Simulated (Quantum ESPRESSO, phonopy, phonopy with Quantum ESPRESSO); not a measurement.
# AlAs (F-43m): phonons against volume, part 8 of 9

Aim: how the vibrations of AlAs shift with volume, and the expansion that follows.

What experiment has found for this phase:
- heat capacity C_P per formula unit 45.8 J/mol/K and bulk modulus 77 GPa near room temperature (given in “High-Throughput Prediction of Finite-Temperature Properties using the Quasi-Harmonic Approximation”, 2016, arXiv:1603.06924)

Quantum ESPRESSO 7.5; DFT LDA, scalar-relativistic, plane waves, GBRV ultrasoft pseudopotentials.

So far. Step 21 (Ground state at this cell, V/V0 0.97): The run ends at a pressure of 2.46 GPa. Step 22 (Born charges and dielectric tensor): The Born charges sum to zero within 0.083 e; the rest is removed before use. Acoustic frequencies in this log differ from zero by the error of the sum rule, which ph.x does not impose.

**23. Forces on a displaced cell**

One atom (for the harmonic constants) or a pair of atoms (for the cubic ones) is moved by a few hundredths of an ångström; the forces on all atoms give a column of force constants. The threshold is tight because the forces are small.

System of this step: AlAs. The cell holds 54 atoms: 27 Al and 27 As. Its edges and angles: a = 11.836 Å, b = 11.836 Å, c = 11.836 Å, α = 60.0°, β = 60.0°, γ = 60.0°. It derives from AlAs, repeated 3×3×3.

The input, disp-00001.in:

```
&control
   calculation = 'scf'
   prefix = 'x'
   outdir = './tmp'
   pseudo_dir = './pseudo'
   tprnfor = .true.
   disk_io = 'none'
/
&system
   ibrav = 0
   nat = 54
   ntyp = 2
   ecutwfc = 30.0
   ecutrho = 180.0
   occupations = 'fixed'
   nbnd = 110
/
&electrons
   conv_thr = 1.0d-11
   mixing_beta = 0.7
   electron_maxstep = 100
/
ATOMIC_SPECIES
 Al     26.9815  Al.upf
 As     74.9216  As.upf
CELL_PARAMETERS angstrom
     0.000000000    8.369446950    8.369446950
     8.369446950    0.000000000    8.369446950
     8.369446950    8.369446950    0.000000000
ATOMIC_POSITIONS crystal
 Al     0.001689734   0.000000000   0.000000000
 Al     0.333333333   0.000000000   0.000000000
 Al     0.666666667   0.000000000   0.000000000
 Al     0.000000000   0.333333333   0.000000000
 Al     0.333333333   0.333333333   0.000000000
 Al     0.666666667   0.333333333   0.000000000
 Al     0.000000000   0.666666667   0.000000000
 Al     0.333333333   0.666666667   0.000000000
 Al     0.666666667   0.666666667   0.000000000
 Al     0.000000000   0.000000000   0.333333333
 Al     0.333333333   0.000000000   0.333333333
 Al     0.666666667   0.000000000   0.333333333
 Al     0.000000000   0.333333333   0.333333333
 Al     0.333333333   0.333333333   0.333333333
 Al     0.666666667   0.333333333   0.333333333
 Al     0.000000000   0.666666667   0.333333333
 Al     0.333333333   0.666666667   0.333333333
 Al     0.666666667   0.666666667   0.333333333
 Al     0.000000000   0.000000000   0.666666667
 Al     0.333333333   0.000000000   0.666666667
 Al     0.666666667   0.000000000   0.666666667
 Al     0.000000000   0.333333333   0.666666667
 Al     0.333333333   0.333333333   0.666666667
 Al     0.666666667   0.333333333   0.666666667
 Al     0.000000000   0.666666667   0.666666667
 Al     0.333333333   0.666666667   0.666666667
 Al     0.666666667   0.666666667   0.666666667
 As     0.083333333   0.083333333   0.083333333
 As     0.416666667   0.083333333   0.083333333
 As     0.750000000   0.083333333   0.083333333
 As     0.083333333   0.416666667   0.083333333
 As     0.416666667   0.416666667   0.083333333
 As     0.750000000   0.416666667   0.083333333
 As     0.083333333   0.750000000   0.083333333
 As     0.416666667   0.750000000   0.083333333
 As     0.750000000   0.750000000   0.083333333
 As     0.083333333   0.083333333   0.416666667
 As     0.416666667   0.083333333   0.416666667
 As     0.750000000   0.083333333   0.416666667
 As     0.083333333   0.416666667   0.416666667
 As     0.416666667   0.416666667   0.416666667
 As     0.750000000   0.416666667   0.416666667
 As     0.083333333   0.750000000   0.416666667
 As     0.416666667   0.750000000   0.416666667
 As     0.750000000   0.750000000   0.416666667
 As     0.083333333   0.083333333   0.750000000
 As     0.416666667   0.083333333   0.750000000
 As     0.750000000   0.083333333   0.750000000
 As     0.083333333   0.416666667   0.750000000
 As     0.416666667   0.416666667   0.750000000
 As     0.750000000   0.416666667   0.750000000
 As     0.083333333   0.750000000   0.750000000
 As     0.416666667   0.750000000   0.750000000
 As     0.750000000   0.750000000   0.750000000
K_POINTS automatic
 2 2 2 0 0 0
```

The run is started by

```console
$ OMP_NUM_THREADS=1 mpirun -n 4 pw.x -nk 4 -in disp-00001.in > disp-00001.out
```

The log of the run:

```text
[banner, memory and clock lines left out]
Program PWSCF v.7.5

     Message from routine setup:
     using ibrav=0 with symmetry is DISCOURAGED, use correct ibrav instead

     G-vector sticks info

     bravais-lattice index     =            0
     lattice parameter (alat)  =      22.3671  a.u.
     unit-cell volume          =    7912.5575 (a.u.)^3
     number of atoms/cell      =           54
     number of atomic types    =            2
     number of electrons       =       216.00
[...]
atom    1 type  1   force =    -0.00022569   -0.00598495   -0.00598495
     atom    2 type  1   force =    -0.00013763    0.00034680    0.00034680
     atom    3 type  1   force =     0.00014186    0.00034139    0.00034139
[...]
atom   53 type  2   force =     0.00002650    0.00001044    0.00001044
     atom   54 type  2   force =     0.00000004   -0.00001236   -0.00001236

     Total force =     0.010489     Total SCF correction =     0.000006
     Message from routine punch:
     Nothing written, as per user request (disk_io='none')
[key lines of the parts left out:]
!    total energy              =   -1255.94273455 Ry
convergence has been achieved in  16 iterations
```

Wall time 9.1 min (4 MPI ranks of Arm Neoverse V1, shared host).

**24. Lattice dynamics at this volume, V/V0 0.97**

This step: DFT LDA, scalar-relativistic, plane waves, GBRV ultrasoft pseudopotentials (phonopy with Quantum ESPRESSO 4.10.0 / 7.5).

It took 9.1 min on 8 threads.

No mode is imaginary beyond numerical noise along the path. The highest zone-centre mode (no LO–TO term) moved by +3.6 % for a volume change of -3.0 %.

The time given is that of the 2 pw.x runs on displaced cells behind this step.

**25. Self-consistent run, V/V0 1.05**

A tight ground state at this cell gives the energy of this member; its pressure is the stress at this cutoff, which can carry an offset from the finite basis.

This step: DFT LDA, scalar-relativistic, plane waves, GBRV ultrasoft pseudopotentials (Quantum ESPRESSO 7.5).

System of this step: AlAs. Symmetry: F-43m, No. 216, cubic system. The conventional cell has a = 5.729 Å, b = 5.729 Å, c = 5.729 Å, α = 90.00°, β = 90.00°, γ = 90.00°. Nearest to Al lie 4 As at 2.48 Å. Nearest to As lie 4 Al at 2.48 Å. Farther neighbours are not listed.

The input, scf.in:

```
&control
   calculation = 'scf'
   prefix = 'x'
   outdir = './tmp'
   pseudo_dir = './pseudo'
   tprnfor = .true.
   tstress = .true.
/
&system
   ibrav = 0
   nat = 2
   ntyp = 2
   ecutwfc = 30.0
   ecutrho = 180.0
   occupations = 'fixed'
   nbnd = 6
/
&electrons
   conv_thr = 1.0d-12
   mixing_beta = 0.7
   electron_maxstep = 100
/
ATOMIC_SPECIES
 Al     26.9815  Al.upf
 As     74.9216  As.upf
CELL_PARAMETERS angstrom
     0.000000000    2.864494731    2.864494731
     2.864494731    0.000000000    2.864494731
     2.864494731    2.864494731    0.000000000
ATOMIC_POSITIONS crystal
 Al     0.000000000   0.000000000   0.000000000
 As     0.250000000   0.250000000   0.250000000
K_POINTS automatic
 8 8 8 0 0 0
```

The run is started by

```console
$ OMP_NUM_THREADS=1 mpirun -n 8 pw.x -nk 8 -in scf.in > scf.out
```

The log of the run:

```text
[banner, memory and clock lines left out]
Program PWSCF v.7.5

     Message from routine setup:
     using ibrav=0 with symmetry is DISCOURAGED, use correct ibrav instead

     G-vector sticks info

     bravais-lattice index     =            0
     lattice parameter (alat)  =       7.6553  a.u.
     unit-cell volume          =     317.2274 (a.u.)^3
     number of atoms/cell      =            2
     number of atomic types    =            2
     number of electrons       =         8.00
[...]
atom    2 type  2   force =     0.00000000    0.00000000    0.00000000

     Total force =     0.000000     Total SCF correction =     0.000000

     Computing stress (Cartesian axis) and pressure

          total   stress  (Ry/bohr**3)                   (kbar)     P=      -33.21
[...]
-0.00000000  -0.00022576  -0.00000000           -0.00      -33.21       -0.00
   0.00000000  -0.00000000  -0.00022576            0.00       -0.00      -33.21

     XML data file, charge density, pseudopotentials, collected wavefunctions
[key lines of the parts left out:]
!    total energy              =     -46.51628011 Ry
convergence has been achieved in  10 iterations
```

It took 1.7 s on 8 MPI ranks; 13 s of CPU time.

The run ends at a pressure of -3.32 GPa.

**26. Zone-centre response**

In a polar crystal the Born charges and ε∞ give the long-range dipole term that a finite supercell misses. They are those of this k-mesh and were not tested on a denser one; where the gap is small they converge slowly, and the LO modes with them.

The input, ph.in:

```
phonons
&inputph
   prefix = 'x'
   outdir = './tmp'
   fildyn = 'x.dyn'
   tr2_ph = 1.0d-18
   epsil = .true.
/
0.000000000 0.000000000 0.000000000
```

scf.in is that of step 25.

The run is started by

```console
$ OMP_NUM_THREADS=1 mpirun -n 8 ph.x -nk 8 -in ph.in > ph.out
```

The log of the run:

```text
[banner, memory and clock lines left out]
Program PHONON v.7.5

     ./tmp/x.save/

     IMPORTANT: XC functional enforced from input :
     Exchange-correlation= PZ
                           (   1   1   0   0   0   0   0)
     Any further DFT definition will be discarded
     Please, verify this is what you really want

     G-vector sticks info

     Reading collected, re-writing distributed wavefunctions in ./tmp/

     Number and degeneracy of irreps per q-point
       N         xq(1)         xq(2)         xq(3)   N irreps
[...]
freq (    1) =      -0.189684 [THz] =      -6.327170 [cm-1]
     freq (    2) =      -0.189684 [THz] =      -6.327170 [cm-1]
     freq (    3) =      -0.189684 [THz] =      -6.327170 [cm-1]
     freq (    4) =      10.193690 [THz] =     340.024908 [cm-1]
     freq (    5) =      10.193690 [THz] =     340.024908 [cm-1]
     freq (    6) =      10.193690 [THz] =     340.024908 [cm-1]
 **************************************************************************

     Mode symmetry, T_d (-43m)  point group:

     freq (   1-   3) =         -6.3  [cm-1]   --> T_2  G_15 P_4   I+R
     freq (   4-   6) =        340.0  [cm-1]   --> T_2  G_15 P_4   I+R
```

Wall time 15 s (8 MPI ranks).

The Born charges sum to zero within 0.092 e; the rest is removed before use. Acoustic frequencies in this log differ from zero by the error of the sum rule, which ph.x does not impose.

**27. Forces on a displaced cell**

One atom (for the harmonic constants) or a pair of atoms (for the cubic ones) is moved by a few hundredths of an ångström; the forces on all atoms give a column of force constants. The threshold is tight because the forces are small.

System of this step: AlAs. The cell holds 54 atoms: 27 Al and 27 As. Its edges and angles: a = 12.153 Å, b = 12.153 Å, c = 12.153 Å, α = 60.0°, β = 60.0°, γ = 60.0°. It derives from AlAs, repeated 3×3×3.

Edit disp-00001.in of step 23 so:

```diff
@@ -26,7 +26,7 @@
 CELL_PARAMETERS angstrom
-     0.000000000    8.369446950    8.369446950
-     8.369446950    0.000000000    8.369446950
-     8.369446950    8.369446950    0.000000000
+     0.000000000    8.593484194    8.593484194
+     8.593484194    0.000000000    8.593484194
+     8.593484194    8.593484194    0.000000000
 ATOMIC_POSITIONS crystal
- Al     0.001689734   0.000000000   0.000000000
+ Al     0.001645681   0.000000000   0.000000000
  Al     0.333333333   0.000000000   0.000000000
```

The run is started by

```console
$ OMP_NUM_THREADS=1 mpirun -n 4 pw.x -nk 4 -in disp-00001.in > disp-00001.out
```

The log of the run:

```text
[banner, memory and clock lines left out]
Program PWSCF v.7.5

     Message from routine setup:
     using ibrav=0 with symmetry is DISCOURAGED, use correct ibrav instead

     G-vector sticks info

     bravais-lattice index     =            0
     lattice parameter (alat)  =      22.9659  a.u.
     unit-cell volume          =    8565.1396 (a.u.)^3
     number of atoms/cell      =           54
     number of atomic types    =            2
     number of electrons       =       216.00
[...]
atom    1 type  1   force =    -0.00017643   -0.00490802   -0.00490802
     atom    2 type  1   force =    -0.00013970    0.00031498    0.00031498
     atom    3 type  1   force =     0.00014446    0.00030997    0.00030997
[...]
atom   53 type  2   force =     0.00002760    0.00000737    0.00000737
     atom   54 type  2   force =     0.00000005   -0.00001140   -0.00001140

     Total force =     0.008467     Total SCF correction =     0.000005
     Message from routine punch:
     Nothing written, as per user request (disk_io='none')
[key lines of the parts left out:]
!    total energy              =   -1255.91649046 Ry
convergence has been achieved in  18 iterations
```

It took 13 min on 4 MPI ranks; 51 min of CPU time.

**28. Phonons, V/V0 1.05**

This step: DFT LDA, scalar-relativistic, plane waves, GBRV ultrasoft pseudopotentials (phonopy with Quantum ESPRESSO 4.10.0 / 7.5).

The job ended after 13 min (8 threads; 1.7 h of CPU time).

Phonopy, LO-TO term from ph.x's tensors. The phonon branches at the labelled points (cm⁻¹):

| point | branch 1 | branch 2 | branch 3 | branch 4 | branch 5 | branch 6 |
| --- | --- | --- | --- | --- | --- | --- |
| Γ | 0 | 0 | 0 | 340 | 340 | 374 |
| halfway | 82 | 82 | 140 | 322 | 322 | 376 |
| X | 101 | 101 | 206 | 296 | 296 | 366 |
| halfway | 101 | 112 | 201 | 298 | 298 | 360 |
| U | 101 | 133 | 190 | 302 | 306 | 346 |
| jump to K | 101 | 133 | 190 | 302 | 306 | 346 |
| halfway | 68 | 98 | 148 | 330 | 331 | 356 |
| Γ | 0 | 0 | 0 | 340 | 340 | 374 |
| halfway | 59 | 59 | 139 | 332 | 332 | 366 |
| L | 77 | 77 | 202 | 322 | 322 | 344 |
| halfway | 95 | 120 | 191 | 310 | 326 | 332 |
| W | 120 | 125 | 186 | 298 | 324 | 328 |
| halfway | 110 | 112 | 197 | 297 | 304 | 354 |
| X | 101 | 101 | 206 | 296 | 296 | 366 |

The phonon branches as a text plot (rows in cm⁻¹):

```
    368 |**************          ************                  **
    353 |              ****     *            ****            **
    337 |*****             ******************    *******   **
    321 |     **            ****             ***************
    306 |       *****  *****                          ***** ***
    290 |            ***                                   ******
    274 |
    259 |
    243 |
    227 |
    212 |            **                                         *
    196 |          **  ****                     *******     ****
    180 |         *        ***                 *       *****
    165 |       **            **             **
    149 |                       *
    133 |     **         *****              *          ***
    118 |              **     ** **                   *  *****
    102 |    *    **********    *          *         ****     ***
     86 |     ****          ****   **             ****
     71 |  ***                  ***      **  *****
     55 |  **                    ****      **
     39 | *                        ***  ***
     24 | *                          *  *
      8 |*                            **
         Γ           X  U|K            Γ         L        W     X
```

No mode is imaginary beyond numerical noise along the path. The highest zone-centre mode (no LO–TO term) moved by -5.6 % for a volume change of +5.0 %.

The time given is that of the 2 pw.x runs on displaced cells behind this step.

**29. Mode Grüneisen parameters**

This step: DFT LDA, scalar-relativistic, plane waves, GBRV ultrasoft pseudopotentials (phonopy 4.10.0).

Numbers from this step:

```yaml
share_of_modes_with_a_negative_grueneisen_parameter: 0.333
```

Mean Grüneisen, by row:

| T (K) | heat-capacity-weighted mean | root mean square |
| --- | --- | --- |
| 50 | -0.594 | 0.952 |
| 100 | -0.047 | 1.039 |
| 200 | 0.388 | 1.136 |
| 300 | 0.491 | 1.159 |
| 500 | 0.546 | 1.171 |
| 800 | 0.565 | 1.175 |

The mean mode Grueneisen parameter by wavenumber:

| wavenumber (cm⁻¹) | mean mode Grueneisen parameter |
| --- | --- |
| 7 | - |
| 20 | -0.855 |
| 33 | -0.673 |
| 46 | -0.674 |
| 59 | -0.766 |
| 73 | -0.961 |
| 86 | -0.948 |
| 99 | -0.913 |
| 112 | -0.431 |
| 125 | -0.287 |
| 139 | 0.306 |
| 152 | 1 |
| 165 | 0.986 |
| 178 | 0.988 |
| 191 | 1.03 |
| 205 | 1.03 |
| 218 | 1.08 |
| 231 | - |
| 244 | - |
| 257 | - |
| 271 | - |
| 284 | - |
| 297 | - |
| 310 | - |
| 323 | 1.68 |
| 336 | 1.51 |
| 350 | 1.36 |
| 363 | 1.2 |
| 376 | 1.08 |
| 389 | 1.03 |

[end of part 8 of 9]

[Logs are printed without paths, hosts, clocks, repeated set-up lines and the standing remarks that a program may print on its own settings, such as how far it seeks lower states.]

[Hosts, paths, dates, database ids (printed as entryN), source tags and the programs' standing remarks are cut or masked in the printed files.]

[A step with changed settings may run another functional than the one named; its input shows which.]

[Of the runs on displaced cells, only some may be shown.]
